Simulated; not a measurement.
**The vacancy V_O in CaO (Fm-3m) at charge −1**

Wanted: the geometry of V_O at charge −1 in CaO (Fm-3m), and the states that it brings. We take a cell of 54 host atoms with 1 O taken out.

Main program and level: unnamed code; plane-wave PAW DFT, r2SCAN; relaxation and single points of a defect supercell at fixed charge in a uniform background.

## (1) Starting point

The cell holds 53 atoms: 27 Ca and 26 O. Cell: a = 9.867 Å, b = 9.867 Å, c = 9.867 Å, α = 60.0°, β = 60.0°, γ = 60.0°. It derives from CaO (space group Fm-3m). Nearest the centre at fractional (0.500, 0.500, 0.500): Ca46 at 2.33 Å, Ca50 at 2.33 Å, Ca34 at 2.33 Å, Ca28 at 2.33 Å, Ca44 at 2.33 Å, Ca32 at 2.33 Å, O31 at 3.29 Å, O22 at 3.29 Å. The cell carries charge −1.

Coordinates:

```xyz
53
Lattice="0.0000 6.9773 6.9773 6.9773 0.0000 6.9773 6.9773 6.9773 0.0000" Properties=species:S:1:pos:R:3 pbc="T T T"
Ca    0.0000    0.0000    0.0000
O     2.3258    2.3258    2.3258
Ca    2.3258    2.3258    0.0000
O     4.6515    4.6515    2.3258
Ca    4.6515    4.6515    0.0000
O     6.9773    6.9773    2.3258
Ca    2.3258    0.0000    2.3258
O     4.6515    2.3258    4.6515
Ca    4.6515    2.3258    2.3258
O     6.9773    4.6515    4.6515
Ca    6.9773    4.6515    2.3258
O     9.3030    6.9773    4.6515
Ca    4.6515    0.0000    4.6515
O     6.9773    2.3258    6.9773
Ca    6.9773    2.3258    4.6515
O     9.3030    4.6515    6.9773
Ca    9.3030    4.6515    4.6515
O    11.6288    6.9773    6.9773
Ca    0.0000    2.3258    2.3258
O     2.3258    4.6515    4.6515
Ca    2.3258    4.6515    2.3258
O     4.6515    6.9773    4.6515
Ca    4.6515    6.9773    2.3258
O     6.9773    9.3030    4.6515
Ca    2.3258    2.3258    4.6515
O     4.6515    4.6515    6.9773
Ca    4.6515    4.6515    4.6515
Ca    6.9773    6.9773    4.6515
O     9.3030    9.3030    6.9773
Ca    4.6515    2.3258    6.9773
O     6.9773    4.6515    9.3030
Ca    6.9773    4.6515    6.9773
O     9.3030    6.9773    9.3030
Ca    9.3030    6.9773    6.9773
O    11.6288    9.3030    9.3030
Ca    0.0000    4.6515    4.6515
O     2.3258    6.9773    6.9773
Ca    2.3258    6.9773    4.6515
O     4.6515    9.3030    6.9773
Ca    4.6515    9.3030    4.6515
O     6.9773   11.6288    6.9773
Ca    2.3258    4.6515    6.9773
O     4.6515    6.9773    9.3030
Ca    4.6515    6.9773    6.9773
O     6.9773    9.3030    9.3030
Ca    6.9773    9.3030    6.9773
O     9.3030   11.6288    9.3030
Ca    4.6515    4.6515    9.3030
O     6.9773    6.9773   11.6288
Ca    6.9773    6.9773    9.3030
O     9.3030    9.3030   11.6288
Ca    9.3030    9.3030    9.3030
O    11.6288   11.6288   11.6288
```

Known beforehand: the electronic dielectric constant, 3.85, and the static one, 16.67, computed on the host (DFPT, PBEsol, on the r2SCAN cell), and a cell off the functional's own equilibrium shifts the ionic part.

The relaxed host is scaled by −3.0 % along all axes; the dielectric constants are those of the unstrained host.

The cell's shortest repeat is 9.9 Å.

The run is spin-polarised, with the moment locked to 1 μB.

## (2) Relaxation, r2SCAN

Random displacements of about 0.05 Å break the site symmetry at the start, so that the relaxation can reach a distorted minimum if there is one. Forces are taken at one point at (¼, ¼, ¼). The cell holds 1 electron more than the neutral one, with a uniform background that keeps it neutral on the whole. The electron count is odd, so at least one spin is unpaired; this run locks the moment at 1 μB.

qm1_M1.relax/input.yaml

```yaml
crystal:
  lattice:
    - [0.0, 2.32576162, 2.32576162]
    - [2.32576162, 0.0, 2.32576162]
    - [2.32576162, 2.32576162, 0.0]
  atoms:
    - { symbol: Ca, position: [0.0, 0.0, 0.0] }
    - { symbol: O, position: [0.5, 0.5, 0.5] }
  supercell: [3, 3, 3]
  defects: [{ vacancy: 27 }]
total_charge: -1
basis:
  ecutwfc: 500
  xc_grid: 2
hamiltonian:
  xc: r2scan
  pseudopotentials: { kind: paw, paw: { folder: soft_1 } }
kpoints:
  mp_grid: { grid: [1, 1, 1], shift: [0.25, 0.25, 0.25] }
magnetization:
  spin_polarized: true
  initial_magnetization: 1
  spin_locking: { lock_magnetization: hard }
scf:
  occupations: { method: fixed }
  max_iter: 80
output:
  forces: true
  charged_corrections: { epsilon: 3.85, static_epsilon: 16.67 }
relax:
  f_tol: 0.02
  max_steps: 80
  random_displacement: { amplitude: 0.05, seed: 617 }
checkpoint:
  write: "../qm1_M1.relax.run"
  compress: false
  write_wavefunctions: true
  write_every: 100000
```

The run is started by

```
dft run input.yaml --threads 4 --pin off --max-ram 15073MiB --backend cpu --events-out ev --progress --plain --runs-dir out
```

Numbers of over 12 decimals in the logs are rounded to 6 here.

What it wrote:

```text
[... repeated set-up lines and file paths are left out, and long positions are rounded to six places ...]
Warning: This run holds its total moment fixed (magnetization.spin_locking.lock_magnetization: hard) and mixes its density by anderson or broyden (scf.mixing.algorithm, typed or taken by auto). [...]
Engine: dft, aarch64-unknown-linux-gnu
Pseudopotentials: kind: paw
Pseudopotential: Ca, paw, valence charge 10, recommended cutoff 500 eV (meta_gga), soft_1/Ca.paw
Pseudopotential: O, paw, valence charge 6, recommended cutoff 500 eV (meta_gga), soft_1/O.paw
Functional definition: r2SCAN
  parameter k0 = 0.174
  parameter k1 = 0.065
  parameter a1 = 4.9479
  exchange = r2scan_x(k0 = k0, k1 = k1, a1 = a1)
  correlation = r2scan_c
Crystal: 53 atoms, lattice volume = 679.343 Å³
Basis set: ecut = 500 eV, 17153 PW (Γ), exchange–correlation on 144×144×144 points (8 copies of the dense FFT grid, shifted against one another)
Bands: 267, of which v1, the nominal top of the filled ones, is band 214 counted from 1 (213 counted from 0)
Symmetry: 1 space group operations
k-points: 1
Non-local potential: Ca, projectors of the file, l = 0: 3, l = 1: 2, l = 2: 2
Non-local potential: O, projectors of the file, l = 0: 2, l = 1: 2, l = 2: 1
PAW form: soft (Blöchl's): semilocal exchange-correlation on the pseudo side does not see the compensation charge
PAW frozen core: Ca, regenerated for the run's functional (the file was generated under x = pbe(κ = 0.804, μ = 0.219515), c = pbe(β = 0.066725))
PAW frozen core: O, regenerated for the run's functional (the file was generated under x = pbe(κ = 0.804, μ = 0.219515), c = pbe(β = 0.066725))
PAW one-centre angular grid: Ca, 302 points (default); XC on 160 Gauss nodes
PAW one-centre angular grid: O, 302 points (default); XC on 160 Gauss nodes
Initial density: superposition of atomic densities (chi_scale 0.1, normalization cell, long waves kept (reshape's long-wave potential 0.30 eV rms))
Starting moments: Σ|m| = 1 μB on 53 of 53 sites
Initial wavefunctions: pseudopotential atomic-orbital guess
Functional: x = r2scan, c = r2scan; τ floored in thin density (d = 2e-4 eV/Å³)
SCF iter   1: F=—  HF=-64054.478494 eV  |F-HF|=—  |Δ(HF+E_count)|=         —  Δρ=4.52e-2 (↑4.52e-2 ↓4.43e-2)  dr2=5.32e1  dr2_τ=3.54e-1  dr2_m=1.38e-2  M=1.000 μB ∫|m|=1.005 μB  β_m=1.20  ethr=3.10e-3  ⟨swp⟩=11.0  Hψ=3483  notcnv=0  defer=100
preconditioner: auto → Resta (q_TF=auto, 2.525 Å⁻¹)  ε∞=3.2  [insulator: Δε(μ)=0.077 eV  Ē_g=18.616 eV  n_scr=168 (ndim 8)  ℏωp=27.5 eV  f_vac=0.000  ε∞_Penn≈3.2]
spin=Collinear: Resta preconditioning applied to the charge; magnetization (m = ρ↑ − ρ↓) channel mixes plain (no charge-response kernel on spin).
SCF iter   2: F=—  HF=-64049.378830 eV  |F-HF|=—  |Δ(HF+E_count)|=    5.10e0  Δρ=1.93e-2 (↑1.92e-2 ↓1.93e-2)  dr2=1.14e1  dr2_τ=2.05e-1  dr2_m=1.91e-3  M=1.000 μB ∫|m|=1.052 μB  β_m=1.20  ethr=3.10e-3  ⟨swp⟩=5.0  Hψ=1143  notcnv=0  defer=103  κ⁻¹=1.0e0(r=1)
SCF iter   3: F=—  HF=-64049.207769 eV  |F-HF|=—  |Δ(HF+E_count)|=   1.71e-1  Δρ=1.18e-2 (↑1.18e-2 ↓1.18e-2)  dr2=4.35e0  dr2_τ=4.70e-2  dr2_m=4.25e-4  M=1.000 μB ∫|m|=1.084 μB  β_m=1.20  ethr=2.66e-3  ⟨swp⟩=5.0  Hψ=1398  notcnv=0  defer=103  κ⁻¹=3.7e-2(r=2)
SCF iter   4: F=—  HF=-64050.370115 eV  |F-HF|=—  |Δ(HF+E_count)|=    1.16e0  Δρ=4.75e-3 (↑4.73e-3 ↓4.75e-3)  dr2=5.38e-1  dr2_τ=7.89e-3  dr2_m=6.14e-4  M=1.000 μB ∫|m|=1.150 μB  β_m=1.20  ethr=1.02e-3  ⟨swp⟩=4.0  Hψ=911  notcnv=0  defer=101  κ⁻¹=7.3e-3(r=3)
SCF iter   5: F=—  HF=-64050.506217 eV  |F-HF|=—  |Δ(HF+E_count)|=   1.36e-1  Δρ=2.75e-3 (↑2.72e-3 ↓2.75e-3)  dr2=1.25e-1  dr2_τ=2.93e-3  dr2_m=4.53e-5  M=1.000 μB ∫|m|=1.150 μB  β_m=1.20  ethr=1.26e-4  ⟨swp⟩=3.0  Hψ=1006  notcnv=0  defer=102  κ⁻¹=8.0e-4(r=4)
SCF iter   6: F=—  HF=-64050.536914 eV  |F-HF|=—  |Δ(HF+E_count)|=   3.07e-2  Δρ=6.51e-4 (↑6.51e-4 ↓6.40e-4)  dr2=7.26e-3  dr2_τ=1.75e-4  dr2_m=1.26e-4  M=1.000 μB ∫|m|=1.141 μB  β_m=1.20  ethr=2.92e-5  ⟨swp⟩=4.0  Hψ=980  notcnv=0  defer=103  κ⁻¹=1.5e-4(r=5)
SCF iter   7: F=—  HF=-64050.538787 eV  |F-HF|=—  |Δ(HF+E_count)|=   1.87e-3  Δρ=2.90e-4 (↑2.90e-4 ↓2.81e-4)  dr2=1.17e-3  dr2_τ=5.00e-5  dr2_m=9.42e-6  M=1.000 μB ∫|m|=1.140 μB  β_m=1.20  ethr=1.70e-6  ⟨swp⟩=2.0  Hψ=675  notcnv=0  defer=103  κ⁻¹=2.7e-5(r=6)
SCF iter   8: F=—  HF=-64050.539836 eV  |F-HF|=—  |Δ(HF+E_count)|=   1.05e-3  Δρ=1.67e-4 (↑1.67e-4 ↓1.67e-4)  dr2=3.20e-4  dr2_τ=1.74e-5  dr2_m=4.14e-6  M=1.000 μB ∫|m|=1.139 μB  β_m=1.20  ethr=2.74e-7  ⟨swp⟩=2.5  Hψ=746  notcnv=0  defer=103  κ⁻¹=7.0e-6(r=7)
SCF iter   9: F=—  HF=-64050.540256 eV  |F-HF|=—  |Δ(HF+E_count)|=   4.20e-4  Δρ=7.00e-5 (↑7.00e-5 ↓6.96e-5)  dr2=5.86e-5  dr2_τ=2.44e-6  dr2_m=2.42e-7  M=1.000 μB ∫|m|=1.136 μB  β_m=1.20  ethr=7.49e-8  ⟨swp⟩=2.5  Hψ=915  notcnv=0  defer=103  κ⁻¹=5.7e-7(r=8)
SCF iter  10: F=—  HF=-64050.540299 eV  |F-HF|=—  |Δ(HF+E_count)|=   4.34e-5  Δρ=2.31e-5 (↑2.31e-5 ↓2.17e-5)  dr2=9.48e-6  dr2_τ=1.68e-7  dr2_m=7.76e-8  M=1.000 μB ∫|m|=1.135 μB  β_m=1.20  ethr=2.34e-9  ⟨swp⟩=2.5  Hψ=1649  notcnv=0  κ⁻¹=9.1e-7(r=8)
SCF iter  11: F=-64050.540303 eV  HF=-64050.540302 eV  |F-HF|=8.33e-7  |Δ(HF+E_count)|=   2.61e-6  Δρ=8.10e-6 (↑7.20e-6 ↓8.10e-6)  dr2=1.67e-6  dr2_τ=2.18e-8  dr2_m=1.10e-8  M=1.000 μB ∫|m|=1.134 μB  ethr=2.22e-9  ⟨swp⟩=5.0  Hψ=1108  notcnv=0
SCF 1 converged in 11 iterations: F = -64050.540303 eV  dr2 = 1.67e-6
  greatest PAW one-centre occupation: 0.995 electrons in one spin orbital (limit 2), on the Ca atom at site 33 (counted from 0), in its partial waves of l = 0
relax step   1: F+E_penalty+E_count = -64050.54030258 eV  Δ(F+E_penalty+E_count) = +0.000e0 eV  max|allowed force component| = 8.063e-1 eV/Å  Δτ_max = 0.0000 Å  (11 SCF iters, dr2 threshold 1.00e-5 eV, accepted)
[... the SCF cycles and remarks between the steps are left out from here to the last step ...]
relax step   2: F+E_penalty+E_count = -64050.84080827 eV  Δ(F+E_penalty+E_count) = -3.005e-1 eV  max|allowed force component| = 8.101e-1 eV/Å  Δτ_max = 0.1441 Å  (9 SCF iters, dr2 threshold 4.06e-5 eV, accepted)
relax step   3: F+E_penalty+E_count = -64051.24536900 eV  Δ(F+E_penalty+E_count) = -4.046e-1 eV  max|allowed force component| = 8.537e-2 eV/Å  Δτ_max = 0.0700 Å  (7 SCF iters, dr2 threshold 4.10e-5 eV, accepted)
relax step   4: F+E_penalty+E_count = -64051.24715166 eV  Δ(F+E_penalty+E_count) = -1.783e-3 eV  max|allowed force component| = 5.193e-2 eV/Å  Δτ_max = 0.0108 Å  (9 SCF iters, dr2 threshold 4.56e-7 eV, accepted)
[...]
SCF iter   2: F=—  HF=-64051.250630 eV  |F-HF|=—  |Δ(HF+E_count)|=   6.14e-4  Δρ=9.31e-5 (↑9.31e-5 ↓7.20e-5)  dr2=2.52e-4  dr2_τ=2.31e-6  dr2_m=1.97e-6  M=1.000 μB ∫|m|=1.142 μB  β_m=1.20  ethr=1.13e-7  ⟨swp⟩=2.0  Hψ=999  notcnv=0  defer=102  κ⁻¹=1.0e0(r=1)
SCF iter   3: F=—  HF=-64051.250590 eV  |F-HF|=—  |Δ(HF+E_count)|=   3.95e-5  Δρ=6.00e-5 (↑6.00e-5 ↓5.47e-5)  dr2=1.26e-4  dr2_τ=7.29e-7  dr2_m=9.30e-8  M=1.000 μB ∫|m|=1.143 μB  β_m=1.20  ethr=5.90e-8  ⟨swp⟩=2.5  Hψ=697  notcnv=0  defer=96  κ⁻¹=4.6e-2(r=2)
SCF iter   4: F=—  HF=-64051.250594 eV  |F-HF|=—  |Δ(HF+E_count)|=   3.75e-6  Δρ=3.25e-5 (↑2.31e-5 ↓3.25e-5)  dr2=2.53e-5  dr2_τ=2.53e-7  dr2_m=2.53e-7  M=1.000 μB ∫|m|=1.143 μB  β_m=1.20  ethr=2.95e-8  ⟨swp⟩=2.0  Hψ=774  notcnv=0  defer=96  κ⁻¹=8.4e-3(r=3)
SCF iter   5: F=—  HF=-64051.249904 eV  |F-HF|=—  |Δ(HF+E_count)|=   6.90e-4  Δρ=9.45e-6 (↑9.28e-6 ↓9.45e-6)  dr2=2.12e-6  dr2_τ=3.34e-8  dr2_m=2.11e-8  M=1.000 μB ∫|m|=1.143 μB  β_m=1.20  ethr=5.93e-9  ⟨swp⟩=2.0  Hψ=597  notcnv=0  defer=96  κ⁻¹=6.1e-4(r=4)
SCF iter   6: F=—  HF=-64051.249904 eV  |F-HF|=—  |Δ(HF+E_count)|=   1.32e-7  Δρ=4.45e-6 (↑4.17e-6 ↓4.45e-6)  dr2=4.89e-7  dr2_τ=5.57e-9  dr2_m=6.47e-9  M=1.000 μB ∫|m|=1.143 μB  β_m=1.20  ethr=4.97e-10  ⟨swp⟩=3.0  Hψ=832  notcnv=0  defer=96  κ⁻¹=1.2e-4(r=5)
SCF iter   7: F=—  HF=-64051.249904 eV  |F-HF|=—  |Δ(HF+E_count)|=   8.60e-8  Δρ=2.22e-6 (↑2.22e-6 ↓2.12e-6)  dr2=1.03e-7  dr2_τ=1.53e-9  dr2_m=4.52e-9  M=1.000 μB ∫|m|=1.143 μB  β_m=1.20  ethr=1.14e-10  ⟨swp⟩=2.0  Hψ=597  notcnv=0  defer=96  κ⁻¹=7.7e-5(r=6)
SCF iter   8: F=-64051.249904 eV  HF=-64051.249904 eV  |F-HF|=3.46e-9  |Δ(HF+E_count)|=   4.19e-8  Δρ=1.06e-6 (↑1.04e-6 ↓1.06e-6)  dr2=1.94e-8  dr2_τ=4.09e-10  dr2_m=2.51e-10  M=1.000 μB ∫|m|=1.143 μB  ethr=2.34e-11  ⟨swp⟩=3.5  Hψ=1389  notcnv=0
SCF 8 converged in 8 iterations: F = -64051.249904 eV  dr2 = 1.94e-8
relax step   8: F+E_penalty+E_count = -64051.24990406 eV  Δ(F+E_penalty+E_count) = -4.614e-4 eV  max|allowed force component| = 8.016e-3 eV/Å  Δτ_max = 0.0022 Å  (8 SCF iters, accepted)
NSCF: frozen V_eff on 1 k-points
the band table was solved once a step of the walk had ended and its energy, with any forces and stress, was formed, with the checks that follow a solve (2416 applications of the Hamiltonian). They found nothing against the state; [...]
iter 1 solved again at ethr=4.59e-12 eV; its pass at ethr=3.10e-3 eV (dr2=1.96e-8 eV) is discarded
SCF iter   1: F=—  HF=-64051.249904 eV  |F-HF|=—  |Δ(HF+E_count)|=         —  Δρ=1.06e-6 (↑1.04e-6 ↓1.06e-6)  dr2=1.94e-8  dr2_τ=4.08e-10  dr2_m=2.52e-10  M=1.000 μB ∫|m|=1.143 μB  β_m=1.20  ethr=4.59e-12  ⟨swp⟩=1.0  Hψ=1490  notcnv=0
SCF iter   2: F=-64051.249904 eV  HF=-64051.249904 eV  |F-HF|=3.51e-9  |Δ(HF+E_count)|=   2.75e-9  Δρ=8.12e-7 (↑8.12e-7 ↓7.61e-7)  dr2=1.20e-8  dr2_τ=2.27e-10  dr2_m=6.09e-11  M=1.000 μB ∫|m|=1.143 μB  ethr=4.55e-12  ⟨swp⟩=3.0  Hψ=971  notcnv=0
SCF 9 converged in 2 iterations: F = -64051.249904 eV  dr2 = 1.20e-8
NSCF: frozen V_eff on 1 k-points
the band table was solved once a step of the walk had ended and its energy, with any forces and stress, was formed, with the checks that follow a solve (1725 applications of the Hamiltonian). They found nothing against the state; [...]
SCF converged after 2 iterations
Stability not checked: this state was not tested for a lower state beside it, because the mixer in use, unlike msr1, does not test its closes by its own steps (another_mixer; see scf.mixing.algorithm and scf.lower_state_search)
Magnetization: 1.0000 μB (214.0000 up, 213.0000 down)
Absolute magnetization: 1.1453 μB (∫|ρ↑−ρ↓|, with the PAW one-centre terms)
Spin contamination: 0.0009 ħ² per cell (⟨S²⟩ above its minimum at these occupations)
Per-site moments (μB) at R_I (Å): [(0.015152, 0.956641), (-0.000731816, 0.957954), (0.014146, 0.959552), [... 50 left out ...]
Free energy (F): -64051.249904 eV
Harris-Foulkes:  -64051.249904 eV  (|F-HF|=3.51e-9)
Internal energy: -64051.249904 eV  (E = F + TS)
E sigma→0 (E₀):  -64051.249904 eV
Fermi energy:    12.986101 (↑ 12.986101, ↓ 11.782525) eV
--- Per-component energies (eV) ---
  E_band       = -2569.837103
  E_kinetic    = 11467.119816
  E_local      = -22907.563333  (includes V_loc(G=0)·N_el)
  E_nonlocal   = 3780.167556
  E_hartree    = 7664.404799
  E_xc         = -5366.302923
  E_vxc        = -7635.950533  (∫ρ·V_xc dr)
  E_paw        = -27817.063293  (= ΣΔE_a)
  E_vpaw       = -3065.980225  (= ΣTr[D̂ρ^β])
  E_aug_tail   = 0.007458  (compensation charges beyond the density's cutoff)
  E_vtau       = 463.552534  (kinetic-family band-sum trace: ∫τ·v_τ [+ j·A + Jᵃ·Aᵃ] dr)
  E_ewald      = -30865.231546
  E_core_change = -6.788439  (= ΣΔE_core)
  E_smearing   = -0.000000  (= −TS)
  E_closure    = 0.000000  (closes the sum)
  E_deformation_potential = -21.022550  (in the stress; not in F)
  Σ components = -64051.249904   (vs F -64051.249904, Δ=0.00e0)
--- Forces (eV/Å), atoms counted from 1 ---
  atom   1  Ca    -0.00072038    -0.00196784     0.00096564
  atom   2  O      0.00268468     0.00601783     0.00285329
  [... 9 atoms left out ...]
  atom  12  O     -0.00312842     0.00309817     0.00369009
  [... 11 atoms left out ...]
  atom  24  O      0.00440865    -0.00020500    -0.00091915
  [... 3 atoms left out ...]
  atom  28  Ca    -0.00202647    -0.00386067     0.00252334
  atom  29  O      0.00264351     0.00092144    -0.00281643
  [... 2 atoms left out ...]
  atom  32  Ca    -0.00109381    -0.00298853     0.00195058
  [... 1 atom left out ...]
  atom  34  Ca     0.00027116    -0.00222273     0.00168744
  [... 9 atoms left out ...]
  atom  44  Ca    -0.00018778    -0.00009781    -0.00262960
  atom  45  O     -0.00298006    -0.00056314     0.00113227
  atom  46  Ca    -0.00331143     0.00623202     0.00070444
  [... 3 atoms left out ...]
  atom  50  Ca     0.00773980     0.00311365    -0.00275603
  [... 3 atoms left out ...]
  max |Σ_I F_I| component: 3.47e-2 eV/Å
--- Charged-cell corrections in eV (Makov–Payne, q = -1.000 e, ε = 16.670) ---
  F (periodic)     = -64051.249904  (uncorrected; the corrections below are reported, never added to it)
  E_corr1          = +0.141904  (monopole, q²α_M/2εL)
  F Makov-Payne    = -64051.108000  (F + E_corr1; no measured alignment; for a localised charge, not one spread in a band: unchecked)
  no potential alignment in this run, which stands beside a crystal: run the host's input off dft write-host-input, and read the two finished runs by dft place-levels (neither reads a slab, a wire or a sheet, whose cell leaves a vacuum)
--- Band table (eV) ---
  k-point 0 ↑: bands = ["-30.2717", "-30.2046", "-30.1842", "-30.1701", [... 259 left out ...] "17.2186", "17.2637", "17.2913", "17.3078"]
  k-point 0 ↓: bands = ["-30.2502", "-30.1833", "-30.1622", "-30.1490", [... 259 left out ...] "17.2548", "17.2986", "17.3372", "17.3407"]
--- Relaxed structure (8 steps of the walk, 8 accepted, 0 SCFs on fresh bases) ---
  F+E_penalty+E_count = -64051.24990406 eV   max|allowed force component| = 8.016e-3 eV/Å
  atoms:
    - { symbol: Ca, position: [0.000371, -0.000777, 0.000816] }
    - { symbol: O, position: [0.167831, 0.166553, 0.166042] }
    [... 9 atoms left out ...]
    - { symbol: O, position: [0.166211, 0.499768, 0.834380] }
    [... 11 atoms left out ...]
    - { symbol: O, position: [0.501019, 0.165075, 0.834268] }
    [... 3 atoms left out ...]
    - { symbol: Ca, position: [0.331785, 0.330610, 0.668686] }
    - { symbol: O, position: [0.500961, 0.499655, 0.834032] }
    [... 2 atoms left out ...]
    - { symbol: Ca, position: [0.331911, 0.667832, 0.331417] }
    [... 1 atom left out ...]
    - { symbol: Ca, position: [0.332748, 0.667733, 0.669113] }
    [... 9 atoms left out ...]
    - { symbol: Ca, position: [0.669165, 0.330701, 0.331320] }
    - { symbol: O, position: [0.834386, 0.499835, 0.500150] }
    - { symbol: Ca, position: [0.668916, 0.331609, 0.669025] }
    [... 3 atoms left out ...]
    - { symbol: Ca, position: [0.670079, 0.668798, 0.330758] }
    [... 3 atoms left out ...]
```

The job ended after 3.9 min (4 threads of Arm Neoverse V2, shared host; peak memory 2.9 GiB; 15 min of CPU time).

Relaxation path:

```
step  energy less that of the first step (eV)  largest force component (eV/Å)
   1                                   0.0000                          0.8063
   2                                  -0.3005                          0.8101
   3                                  -0.7051                          0.0854
   4                                  -0.7068                          0.0519
   5                                  -0.7077                          0.0388
   6                                  -0.7085                          0.0353
   7                                  -0.7091                          0.0244
   8                                  -0.7096                          0.0080
```

The atoms that moved most (Å, from the sites as typed, ahead of the random displacement, the mean shift of all atoms taken out):

```
atom      dx      dy      dz  length
Ca50  -0.001   0.000   0.037   0.037
Ca28  -0.003  -0.003  -0.032   0.032
Ca44  -0.030  -0.003  -0.003   0.030
Ca32  -0.003  -0.029  -0.004   0.030
Ca34   0.027   0.007   0.002   0.028
Ca46   0.007   0.026   0.002   0.027
  O6   0.005   0.004  -0.009   0.011
 O12   0.008  -0.002  -0.007   0.011
```

The largest force component ends at 0.0080 eV/Å, within the tolerance of 0.02 eV/Å. The energy fell by 0.71 eV, counted from the randomly displaced start.

Neighbours of the ideal centre at the end:

```
atom  distance (Å)
Ca32         2.349
Ca34         2.350
Ca28         2.356
Ca46         2.358
Ca44         2.358
Ca50         2.364
 O16         3.283
 O26         3.287
 O31         3.288
 O10         3.291
 O33         3.294
 O43         3.295
 O39         3.295
 O12         3.297
 O22         3.298
 O29         3.299
```

[end of part 1 of 2]

[Logs are printed without paths, hosts, clocks, repeated set-up lines and the standing remarks that a program may print on its own settings, such as how far it seeks lower states.]

[Hosts, paths, dates, database ids (printed as entryN), source tags and the programs' standing remarks are cut or masked in the printed files.]

[A defect's name tells the site on which it was built; relaxed atoms can leave that site.]

[For some hosts the program warned that the k-mesh of the response run may be too coarse for force constants and the static dielectric constant; such warnings are not shown here.]
